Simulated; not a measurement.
# PbS (Galena, Fm-3m) under biaxial strain in the (111) plane, part 2 of 2

Wanted: the shifts of the zone-centre modes of PbS (Galena, Fm-3m) with strain.

DFT PBE, scalar-relativistic, plane waves, PAW; PAW set soft_1.

So far, highest optical mode at the zone centre (no LO-TO term) (cm⁻¹): step 4 (modes at rest) 43.1; step 6 (occupations Gaussian, smearing width 0.02 eV, strain -2 %) 68.8.

The database entry behind the starting cell differs from later determinations by our own check (about 0.1 % short), so it need not match the best structure at ambient conditions.

In doubt: the program warns that the response may not be converged on this k-mesh (in some of the runs), which bears on the force constants and all frequencies.

## 7. A member of the series: biaxial strain of +4 % in the (111) plane (continued)

Relaxation path:

| step | energy less that of the first step (eV) | largest force component (eV/Å) | pressure (GPa) | volume (Å³) |
| --- | --- | --- | --- | --- |
| 1 | 0.0000 | 0.0000 | -2.36 | 56.91 |
| 2 | -0.0013 | 0.0000 | -1.94 | 56.33 |
| 3 | -0.0013 | 0.0000 | -1.93 | 56.31 |
| 4* | -0.0012 | 0.0000 | -1.93 | 56.31 |

Relaxation steps marked * repeat the geometry before them on a plane-wave basis chosen anew for their cell, so energy and pressure can jump there.

Forces are held to the 12 operations that the run works with; a distortion that breaks them can't arise in this run.

| conventional cell, symmetrised | before | after | change |
| --- | --- | --- | --- |
| a (Å) | 4.419 | 4.419 | -0.0 % |
| b (Å) | 4.419 | 4.419 | -0.0 % |
| c (Å) | 10.095 | 9.989 | -1.1 % |
| volume (Å³/atom) | 28.46 | 28.16 | -1.1 % |

Final coordinates:

```
S Pb
1.0
    -0.16081    2.96394    2.96394
     2.96394   -0.16081    2.96394
     2.96394    2.96394   -0.16081
S Pb
1 1
Direct
  0.50000 0.50000 0.50000
  0.00000 0.00000 0.00000
```

Numbers from this step:

```yaml
pressure: -1.931 GPa
gap_on_the_k_mesh: 0.1780 eV
volume_per_atom: 28.16 Å³
```

The forces vanish by symmetry.

## 8. Zone-centre modes of the member: biaxial strain of +4 % in the (111) plane

The zone-centre modes follow for biaxial strain of +4 % in the (111) plane, with the response to a field.

Input file input.yaml:

```yaml
crystal:
  lattice:
    - [-0.1608067315, 2.9639444649, 2.9639444649]
    - [2.9639444649, -0.1608067315, 2.9639444649]
    - [2.9639444649, 2.9639444649, -0.1608067315]
  atoms:
    - { symbol: S, position: [0.5, 0.5, 0.5] }
    - { symbol: Pb, position: [0.0, 0.0, 0.0] }
kpoints:
  mp_grid: { grid: [16, 16, 16] }
hamiltonian:
  xc: pbe
  pseudopotentials: { kind: paw, paw: { folder: soft_1 } }
scf:
  occupations: { method: gaussian, width: 0.02 }
output:
  eigenvalues: true
phonons:
  method: dfpt
  dielectric: true
  rigid_motions: translations
```

The run is started by

```bash
$ dft run input.yaml --threads 4 --pin off --max-ram 10240MiB --backend cpu --events-out ev --progress --plain --runs-dir out
```

It took 2.4 min on 4 threads of Arm Neoverse V1, shared host; peak memory 2.8 GiB; 8.5 min of CPU time.

Numbers from this step:

```yaml
sum_rule_residual_before_enforcement: 8.76e-5 eV/Å²
miss_of_the_charge_sum_rule: 0.003879 e
estimated_error_of_the_dielectric_tensor: 0.06084
estimated_error_of_the_born_charges: 0.02353 e
highest_optical_mode_at_the_zone_centre_no_lo_to_term: 48.41 cm⁻¹
lowest_optical_zone_centre_mode: -68.23 cm⁻¹
mean_high_frequency_dielectric_constant: 15.15
largest_born_charge_third_of_the_trace: -4.393 e
top_of_the_zone_centre_spectrum_with_the_field: 194.4 cm⁻¹
```

Without the LO-TO term. Patterns of degenerate modes are one choice out of their space. The modes at Γ (shares of kinetic energy by element, %) (negative means imaginary):

| mode | frequency (cm⁻¹) | symmetry | S % | Pb % |
| --- | --- | --- | --- | --- |
| 1 | -68.2 | Eu | 87 | 13 |
| 2 | -68.2 | Eu | 87 | 13 |
| 3 | 0.0 | acoustic | 13 | 87 |
| 4 | 0.0 | acoustic | 13 | 87 |
| 5 | 0.0 | acoustic | 13 | 87 |
| 6 | 48.4 | A2u | 87 | 13 |

Displacements in mode 2 (-68.2 cm⁻¹), the largest set to 1:
```
S1   0.00  1.00 -1.00
Pb2  0.00 -0.15  0.15
```

Displacements in mode 6 (48.4 cm⁻¹), the largest set to 1:
```
S1   1.00  1.00  1.00
Pb2 -0.15 -0.15 -0.15
```

Transverse modes; imaginary modes are left out. Infrared lines, with heights relative to the strongest:

| position (cm⁻¹) | label | relative intensity |
| --- | --- | --- |
| 48 | A2u | 100 |

Without the LO-TO term the lowest optical mode is imaginary, 68.2i cm⁻¹, so the energy falls along it, and the highest lies at 48.4 cm⁻¹.

For the highest optical mode at the zone centre (no LO-TO term), step 6 gave 68.8 cm⁻¹; this run, with strain 4 %, gives 48.4 cm⁻¹ (-30 %).

## 9. All members side by side

The members are set side by side, also those not shown above.

Stress is positive in compression; energies are extrapolated to zero smearing, and E0 is that at rest; the axis is the normal of the plane; imaginary frequencies occur in the series; members with a gap under 0.05 eV are left out; the edges not held and the atoms are relaxed in each cell. State of the crystal along the series:

| strain (%) | in-plane stress (GPa) | free strain along [111] (%) | E - E0 (meV/atom) | gap on mesh (eV) | ε∞ along the axis | ε∞ across the axis, mean | ε0 along the axis | ε0 across the axis, mean | largest Born charge in size, a third of the trace (e) |
| --- | --- | --- | --- | --- | --- | --- | --- | --- | --- |
| -2 | 1.671 | 1.98 | 5.574 | 0.1904 | 17.31 | 16.11 | 657.2 | 142.1 | 4.409 |
| -1 | 0.8163 | 0.9911 | 1.373 | 0.3536 | 16.48 | 15.88 | 458.9 | 199.8 | 4.403 |
| 0 | -8.43e-4 | 0 | 0 | 0.5005 | 15.76 | 15.76 | 356.1 | 356.1 | 4.398 |
| 1 | -0.7816 | -0.993 | 1.333 | 0.4133 | 15.14 | 15.72 | 294.8 | 2203 | 4.394 |
| 2 | -1.524 | -1.994 | 5.244 | 0.3308 | 14.6 | 15.73 | - | - | 4.392 |
| 3 | -2.229 | -3.004 | 11.6 | 0.2525 | 14.13 | 15.78 | - | - | 4.391 |
| 4 | -2.896 | -4.028 | 20.28 | 0.178 | 13.71 | 15.87 | - | - | 4.393 |

Without the LO-TO term; optical modes are counted from below at rest and tracked from member to member by their patterns, and modes that stay within 0.3 cm⁻¹ of each other stand once; labels, where given, are those at rest; imaginary frequencies occur in the series; members with a gap under 0.05 eV are left out; the edges not held and the atoms are relaxed in each cell. Optical modes along the series:

| strain (%) | optical mode 1 T1u, doublet (cm⁻¹) | optical mode 2 T1u, singlet (cm⁻¹) |
| --- | --- | --- |
| -2 | 68.75 | 34.47 |
| -1 | 57.8 | 39.57 |
| 0 | 43.09 | 43.09 |
| 1 | 17.22 | 45.49 |
| 2 | -36.33 | 47.09 |
| 3 | -54.55 | 48.03 |
| 4 | -68.23 | 48.41 |

Value and slope at zero strain of a cubic (a lower polynomial where under five rows exist) through the rows within 2 % of rest. Slopes at rest:

| mode | frequency (cm⁻¹) | shift per percent of strain (cm⁻¹) | shift per GPa of compressive stress (cm⁻¹) |
| --- | --- | --- | --- |
| optical mode 2 T1u, singlet | 43.1 | 2.9 | -3.62 |

## 10. What came out

```
members                                                          : 7
highest optical mode at the zone centre (no LO-TO term), at rest : 43.09 cm⁻¹
biaxial modulus in the (111) plane                               : 79.9 GPa
optical mode 2 T1u, singlet, shift per percent                   : 2.90 cm⁻¹
```

What this shows: The stress changes by 0.80 GPa for each percent, a biaxial modulus of 80 GPa in the (111) plane. For each percent the free edge responds with -0.99 %. The strain lowers the symmetry: the level at 43.1 cm⁻¹ splits, into -68.2 and 48.4 cm⁻¹ at +4 %. Within 2 % of rest optical mode 2 T1u, singlet bends away from a straight line, so a single slope holds only near rest. A mode is imaginary at strain (%) 2, 3 and 4, where this structure is not a minimum. At strain (%) -4 and -3 the gap on the mesh is under 0.05 eV, where mesh and smearing no longer suit, so these members are left out. With the field response the log warns that the k mesh is coarse for the force constants too, so the frequencies are to be taken as unconverged. These are harmonic frequencies at zero temperature: anharmonic shifts, linewidths and thermal expansion are left out. Spin-orbit coupling is left out, which can matter for the heavy elements here. Only the zone centre was solved, so an instability at another wavevector cannot show here.

[Logs are printed without paths, hosts, clocks, repeated set-up lines and the standing remarks that a program may print on its own settings, such as how far it seeks lower states.]

[Hosts, paths, dates, database ids (printed as entryN), source tags and the programs' standing remarks are cut or masked in the printed files.]
